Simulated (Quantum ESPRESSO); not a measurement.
**Angle-resolved view of the (100) face of wurtzite CdS (12-atom slab)**

How far below the vacuum do the levels of the (100) face of wurtzite CdS (12-atom slab) lie, and where along the normal do they sit? Spin–orbit coupling is left out of the bands unless a step names it.

Method: DFT, PBEsol, plane waves, ultrasoft GBRV pseudopotentials, scalar-relativistic, in Quantum ESPRESSO 7.5.

**1. Set-up**

The cell holds 12 atoms: 6 Cd and 6 S. Cell: a = 4.150 Å, b = 6.737 Å, c = 21.386 Å, α = 90.0°, β = 90.0°, γ = 90.0°. It derives from CdS. How the cell was made: stoichiometric; both faces alike; atoms in the cell: 12. Regions: L1, 2 atoms (1 S and 1 Cd); L2, 2 atoms (1 S and 1 Cd); L3, 2 atoms (1 Cd and 1 S); mid, 2 atoms (1 Cd and 1 S); rest, 4 atoms (2 Cd and 2 S). Vacuum lies along c.

**2. Relaxation**

The cut or typed positions aren't at rest, and spectra shift with geometry, so the relaxation comes first. 4 atoms are held to stand for the bulk.

relax.in

```
&control
  calculation = 'relax'
  prefix = 'pes'
  outdir = './tmp'
  pseudo_dir = './pp'
  tprnfor = .true.
  nstep = 45
  forc_conv_thr = 0.00117
/
&system
  ibrav = 0
  nat = 12
  ntyp = 2
  ecutwfc = 40.0
  ecutrho = 200.0
  occupations = 'smearing'
  nbnd = 65
  smearing = 'fd'
  degauss = 0.00147
/
&electrons
  conv_thr = 7.2e-08
  mixing_beta = 0.3
  electron_maxstep = 120
  mixing_mode = 'local-TF'
/
&ions
/
ATOMIC_SPECIES
Cd 112.4140 cd_pbesol_v1.uspp.F.UPF
S 32.0600 s_pbesol_v1.4.uspp.F.UPF
CELL_PARAMETERS angstrom
 4.150000000 0.000000000 0.000000000
 0.000000000 6.737000000 0.000000000
 0.000000000 0.000000000 21.386012660
ATOMIC_POSITIONS crystal
Cd 1.000000000 0.500000000 0.696063025
S 1.000000000 0.125000000 0.696063025
Cd 0.500000000 0.000000000 0.640045018
S 0.500000000 0.625000000 0.640045018
Cd 0.500000000 0.500000000 0.528009004 0 0 0
S 0.500000000 0.125000000 0.528009004 0 0 0
Cd 1.000000000 0.000000000 0.471990996 0 0 0
S 1.000000000 0.625000000 0.471990996 0 0 0
Cd 1.000000000 0.500000000 0.359954982
S 1.000000000 0.125000000 0.359954982
Cd 0.500000000 0.000000000 0.303936975
S 0.500000000 0.625000000 0.303936975
K_POINTS automatic
6 4 1 0 0 0
```

Run with:

```sh
> OMP_NUM_THREADS=1 mpirun -n 4 pw.x -nk 2 -in relax.in > relax.out
```

The program printed:

```text
Program PWSCF v.7.5 starts

     This program is part of the open-source Quantum ESPRESSO suite
     for quantum simulation of materials; please cite
         "P. Giannozzi et al., J. Phys.:Condens. Matter 21 395502 (2009);
         "P. Giannozzi et al., J. Phys.:Condens. Matter 29 465901 (2017);
         "P. Giannozzi et al., J. Chem. Phys. 152 154105 (2020);
          URL
     in publications or presentations arising from this work. More details at

     Parallel version (MPI & OpenMP), running on       4 processor cores
     Number of MPI processes:                 4
     Threads/MPI process:                     1

     MPI processes distributed on     1 nodes
     10921 MiB available memory on the printing compute node when the environment starts

     Current dimensions of program PWSCF are:
     Max number of different atomic species (ntypx) = 10
     Max number of k-points (npk) =  40000
     Max angular momentum in pseudopotentials (lmaxx) =  4
     Message from routine setup:
     using ibrav=0 with symmetry is DISCOURAGED, use correct ibrav instead

     K-points division:     npool     =       2
     R & G space division:  proc/nbgrp/npool/nimage =       2
     Subspace diagonalization in iterative solution of the eigenvalue problem:
     a serial algorithm will be used

     Parallelization info
     --------------------
     sticks:   dense  smooth     PW     G-vecs:    dense   smooth      PW
     Min         795     632    183                96405    68924   10697
     Max         796     633    184                96406    68931   10708
     Sum        1591    1265    367               192811   137855   21405

     Using Slab Decomposition

     bravais-lattice index     =            0
     lattice parameter (alat)  =       7.8424  a.u.
     unit-cell volume          =    4034.9770 (a.u.)^3
     number of atoms/cell      =           12
     number of atomic types    =            2
     number of electrons       =       108.00
     number of Kohn-Sham states=           65
     kinetic-energy cutoff     =      40.0000  Ry
     charge density cutoff     =     200.0000  Ry
     scf convergence threshold =      7.2E-08
     mixing beta               =       0.3000
     number of iterations used =            8  local-TF  mixing
     energy convergence thresh.=      1.0E-04
     force convergence thresh. =      1.2E-03
     Exchange-correlation= SLA  PW   PSX  PSC
                           (   1   4  10   8   0   0   0)
     nstep                     =           45

     celldm(1)=   7.842363  celldm(2)=   0.000000  celldm(3)=   0.000000
     celldm(4)=   0.000000  celldm(5)=   0.000000  celldm(6)=   0.000000

     crystal axes: (cart. coord. in units of alat)
               a(1) = (   1.000000   0.000000   0.000000 )
[...]
k = 0.3333-0.3080 0.0000 ( 17250 PWs)   bands (ev):

[...]
k =-0.5000 0.0000 0.0000 ( 17296 PWs)   bands (ev):

[...]
k =-0.5000 0.1540 0.0000 ( 17244 PWs)   bands (ev):

[...]
5.4030

          k =-0.5000-0.3080 0.0000 ( 17280 PWs)   bands (ev):

[...]
-1.5006  -1.5006  -1.4482  -1.4482  -1.1860  -1.1860   3.0335   3.0335
     3.4314   3.4314   3.7968   3.7968   4.4572   4.4572   4.8530   4.8530
     5.2210

     the Fermi energy is     0.5444 ev

!    total energy              =    -831.41880338 Ry
[...]
smearing contrib. (-TS)   =      -0.00000000 Ry
     internal energy E=F+TS    =    -831.41880338 Ry

     The total energy is F=E-TS. E is the sum of the following terms:
     one-electron contribution =   -2979.68157503 Ry
     hartree contribution      =    1547.32194369 Ry
     xc contribution           =    -284.31667371 Ry
     ewald contribution        =     885.25750167 Ry

     convergence has been achieved in  14 iterations

[...]
Forces acting on atoms (cartesian axes, Ry/au):

[...]
atom   11 type  1   force =     0.00000000    0.00159931    0.00301177
     atom   12 type  2   force =     0.00000000   -0.00052463    0.00275138

     Total force =     0.008061     Total SCF correction =     0.000200
     Energy error            =      2.9E-04 Ry
     Gradient error          =      3.0E-03 Ry/Bohr

     number of scf cycles    =  15
     number of bfgs steps    =  14

     energy             old  =    -831.4185090622 Ry
     energy             new  =    -831.4188033831 Ry

     CASE: energy            _new < energy            _old

     new trust radius        =       0.0117500434 bohr
     new conv_thr            =       0.0000000019 Ry

ATOMIC_POSITIONS (crystal)
[...]
Cd               1.0000000000        0.0000000000        0.4719909960    0   0   0
S                1.0000000000        0.6250000000        0.4719909960    0   0   0
[...]
Cd               0.5000000000       -0.0418798877        0.3288667400
S                0.5000000000        0.6166152175        0.2962311517

     XML data file
     NEW-OLD atomic charge density approx. for the potential

     Check: negative core charge=   -0.000001

[...]
per-process dynamical memory:   172.8 Mb

     Self-consistent Calculation

[...]
Threshold (ethr) on eigenvalues was too large:
     Diagonalizing with lowered threshold

[...]
Davidson diagonalization with overlap
     ethr =  1.28E-08,  avg # of iterations =  2.9

     negative rho (up, down):  1.258E-01 0.000E+00

     total cpu time spent up to now is     2397.6 secs

     total energy              =    -831.41888200 Ry
     estimated scf accuracy    <       0.00000105 Ry

     iteration #  4     ecut=    40.00 Ry     beta= 0.30
     Davidson diagonalization with overlap
     ethr =  9.76E-10,  avg # of iterations =  4.0

     negative rho (up, down):  1.258E-01 0.000E+00

     total cpu time spent up to now is     2409.0 secs

     total energy              =    -831.41888229 Ry
     estimated scf accuracy    <       0.00000083 Ry

     iteration #  5     ecut=    40.00 Ry     beta= 0.30
     Davidson diagonalizati
```

Wall time 52 min (4 MPI ranks of Arm Neoverse V1, shared host).

The run was cut off at its time limit.

(Continued in part 2 of 6.)

[Logs are printed without paths, hosts, clocks, repeated set-up lines and the standing remarks that a program may print on its own settings, such as how far it seeks lower states.]

[Hosts, paths, dates, database ids (printed as entryN), source tags and the programs' standing remarks are cut or masked in the printed files.]

[Maps of the electrostatic potential energy from the unnamed code leave out the sawtooth potential of an applied field or a dipole correction, so their vacuum need not be flat; work functions include it.]
